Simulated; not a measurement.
# The ZnSe/CdS superlattice along [001]: levels across the interface, part 3 of 3

Wanted: how the levels line up in the ZnSe/CdS superlattice along [001]. Spin–orbit coupling is left out of the bands unless a step names it.

DFT, LDA, plane-wave PAW, default files, scalar-relativistic.

So far, gap on the k-mesh (eV): step 2 (layer-resolved bands, DOS and potential) 0.894.

## (4) An end member: CdS

System of this step: CdS. It takes space group I-4m2 (No. 119, tetragonal). Conventional cell: a = 4.008 Å, b = 4.008 Å, c = 5.887 Å, α = 90.00°, β = 90.00°, γ = 90.00°. Nearest to Cd lie 4 S at 2.49 Å. Nearest to S lie 4 Cd at 2.49 Å. Farther neighbours and most contacts between anions are not listed.

The pure end member fixes one end of the scale.

The input, input.yaml:

```yaml
crystal:
  lattice:
    - [4.0075983931, 0.0, 0.0]
    - [0.0, 4.0075983931, 0.0]
    - [0.0, 0.0, 5.8868420132]
  atoms:
    - { symbol: Cd, position: [0.0, 0.0, 0.0] }
    - { symbol: S, position: [0.5, 0.0, 0.25] }
    - { symbol: Cd, position: [0.5, 0.5, 0.5] }
    - { symbol: S, position: [0.0, 0.5, 0.75] }
kpoints:
  mp_grid: { grid: [8, 8, 6] }
scf:
  occupations: { method: fermi_dirac, width: 0.02 }
  n_extra_bands: 8
hamiltonian:
  xc: lda
  pseudopotentials: { kind: paw }
output:
  forces: true
  stress: true
  write_potential: true
  volumetric_format: []
  dos:
    projected: true
    de: 0.05
    e_range: [-30, 12]
    nscf_kmesh: { grid: [12, 12, 8] }
```

Run with:

```
$ dft run input.yaml --threads 3 --pin off --max-ram 8192MiB --backend cpu --events-out ev --progress --plain --runs-dir out
```

Numbers of over 12 decimals in the logs are rounded to 6 here.

Output:

```text
[...]
Crystal: 4 atoms, lattice volume = 94.548 Å³
Basis set: ecut = 420 eV, 1835 PW (Γ)
Bands: 34, of which v1, the nominal top of the filled ones, is band 26 counted from 1 (25 counted from 0)
Symmetry: 16 space group operations
[...]
k-points: 60 of 384 (time reversal used)
[...]
SCF iter   1: F=—  HF=-17977.303287 eV  |F-HF|=—  |Δ(HF+E_count)|=         —  Δρ=8.45e-3  dr2=6.36e-2  ethr=1.77e-3  ⟨swp⟩=6.3  Hψ=8581  notcnv=0  defer=1
[...]
SCF iter   7: F=-17977.282486 eV  HF=-17977.282486 eV  |F-HF|=1.37e-9  |Δ(HF+E_count)|=   8.84e-8  Δρ=2.17e-6  dr2=3.98e-9  ethr=1.92e-10  ⟨swp⟩=11.7  Hψ=12459  notcnv=0
SCF 1 converged in 7 iterations: F = -17977.282486 eV  dr2 = 3.98e-9
[...]
SCF converged after 7 iterations
Free energy (F): -17977.282486 eV
[...]
Internal energy: -17977.282486 eV  (E = F + TS)
E sigma→0 (E₀):  -17977.282486 eV
Fermi energy:    7.845345 eV
[...]
--- Stress (GPa, compression-positive) ---
        0.836509       0.000000      -0.000000
        0.000000       0.836509      -0.000000
       -0.000000       0.000000       0.012292
  P = ⅓ Tr σ = 0.5618 GPa (5.618 kbar)
--- Band table (eV; the first three rows and the last of 60) ---
  k-point 0: bands = [... 22 lower, 5.3519, 7.2445, 7.3761, 7.3761, 8.2965, 10.6761, 11.7590, 13.6532, ... 4 higher]
  k-point 1: bands = [... 22 lower, 5.4686, 6.6111, 7.2076, 7.2076, 8.9686, 10.7588, 11.7906, 13.3302, ... 4 higher]
  k-point 2: bands = [... 22 lower, 5.7951, 5.7951, 6.7841, 6.7841, 9.9573, 10.9303, 11.8426, 12.6656, ... 4 higher]
  k-point 59: bands = [... 22 lower, 4.8033, 4.8033, 4.8918, 4.8918, 12.4545, 12.4545, 12.6780, 12.6780, ... 4 higher]
```

Wall time 30 s (3 threads of Intel Xeon at 2.80GHz (Skylake/Cascade Lake), shared host); peak memory 0.52 GiB; 59 s of CPU time.

Numbers from this step:

```yaml
free_energy: -17977.2825 eV
fermi_energy: 7.845 eV
pressure: 0.5618 GPa
gap_on_the_k_mesh: 0.9203 eV
share_of_occupied_states_in_no_projected_shell: 0.0115 of the occupied states in the window
```

From the valence-band maximum. The planar mean, electrostatic potential by z:

```
z (Å)  planar mean, electrostatic potential (eV)
 0.00                                      -2.22
 0.15                                      -2.08
 0.29                                      -1.73
 0.44                                      -1.30
 0.59                                     -0.946
 0.74                                     -0.868
 0.88                                      -1.12
 1.03                                      -1.51
 1.18                                      -1.86
 1.32                                      -2.03
 1.62                                      -2.03
 1.77                                      -1.86
 1.91                                      -1.51
 2.06                                      -1.12
 2.21                                     -0.868
 2.35                                     -0.946
 2.50                                      -1.30
 2.65                                      -1.73
 2.80                                      -2.08
 2.94                                      -2.22
 3.09                                      -2.08
 3.24                                      -1.73
 3.38                                      -1.30
 3.53                                     -0.946
 3.68                                     -0.868
 3.83                                      -1.12
 3.97                                      -1.51
 4.12                                      -1.86
 4.42                                      -2.07
 4.56                                      -2.03
 4.71                                      -1.86
 4.86                                      -1.51
 5.00                                      -1.12
 5.15                                     -0.868
 5.30                                     -0.946
 5.45                                      -1.30
 5.59                                      -1.73
 5.74                                      -2.08
```

The spectra weight each projected shell by its atomic cross section (Dirac–Hartree–Slater) and angular factor, for linear light with the analyser at 30° from the polarisation. Broadening, on top of any smearing of the DOS itself: a Gaussian of 0.3 eV and a Lorentzian of 0.05 eV plus 0.05 times the binding energy (full widths), Fermi edge at 20 K. Curves are cut 10 eV under the photon energy, above any shell that the free atom's threshold puts out of reach, or at the lower edge of the window: 11.1 eV at 21.2 eV, 14.2 eV at 100 eV, 14.2 eV at 1253.6 eV, 14.2 eV at 1486.7 eV and 14.2 eV at 8047.8 eV. Dipole terms alone, which is rough above 3 keV; no background, satellites or final-state effects.

How the area divides among the shells (%):

| shell | 21.2 eV | 100 eV | 1253.6 eV | 1486.7 eV | 8047.8 eV |
| --- | --- | --- | --- | --- | --- |
| Cd 5s | 0.0 | 0.9 | 1.0 | 1.2 | 9.7 |
| Cd 4d | 42.0 | 51.9 | 87.2 | 86.8 | 62.7 |
| S 3s | 0.0 | 13.1 | 7.1 | 7.7 | 25.0 |
| S 3p | 57.6 | 34.1 | 4.6 | 4.2 | 2.2 |

Cross sections used, in Mb an electron:

```csv
shell,21.2 eV,100 eV,1253.6 eV,1486.7 eV,8047.8 eV
Cd 5s,0.0084,0.020,4.9e-4,3.6e-4,1.4e-5
Cd 4d,0.96,0.086,0.0040,0.0026,1.1e-5
S 3s,-,0.12,0.0014,9.8e-4,1.5e-5
S 3p,1.1,0.13,4.3e-4,2.5e-4,8.4e-7
```

## (5) Outcome

| Property | Result |
| --- | --- |
| valence top of CdS above that of ZnSe | -0.41 eV (mean potential over one period in the middle of each side, tied to the strained bulks) |
| gaps of the strained bulks | ZnSe 1.10 eV, CdS 0.92 eV |

**Reading.** The valence top of CdS above that of ZnSe comes to -0.41 eV. Step by step: the mean potential in the middle of the ZnSe side and of the CdS side, each less its bulk's mean potential counted from that bulk's valence top, puts the two valence tops at +0.15 and -0.26 eV on the superlattice's scale. A full set of core levels wasn't obtained in this session. At 21.2 eV the valence spectrum has its highest listed peaks within 10.8 eV at 1.3 eV (Se 4p), 1.8 eV (Se 4p), 6.6 eV (Zn 3d), 7.7 eV (Cd 4d) and 8.0 eV (Cd 4d). At 1486.7 eV the valence spectrum has its highest listed peaks within 13 eV at 6.4 eV (Zn 3d), 6.6 eV (Zn 3d), 7.7 eV (Cd 4d), 8.0 eV (Cd 4d) and 12.4 eV (mixed, S 3s leading). The shell named is the one with most of the intensity, cross sections included, not always the one with most states there. In the main run, from 1486.7 eV towards hard X-rays the Se 4s share grows by 18 points, as its cross section falls more slowly with photon energy than those of the shells it gains on. Semilocal functionals put filled localised shells such as Zn 3d too near the top of the filled states. Spin–orbit coupling is left out, which matters for the heavy atoms here. The offset carries the semilocal error of both valence tops and lacks spin–orbit coupling, and each side is only a few planes thick. Semilocal gaps are too small as a rule.

[Logs are printed without paths, hosts, clocks, repeated set-up lines and the standing remarks that a program may print on its own settings, such as how far it seeks lower states.]

[Hosts, paths, dates, database ids (printed as entryN), source tags and the programs' standing remarks are cut or masked in the printed files.]

[Maps of the electrostatic potential energy from the program leave out the sawtooth potential of an applied field or a dipole correction, so their vacuum need not be flat; work functions include it.]
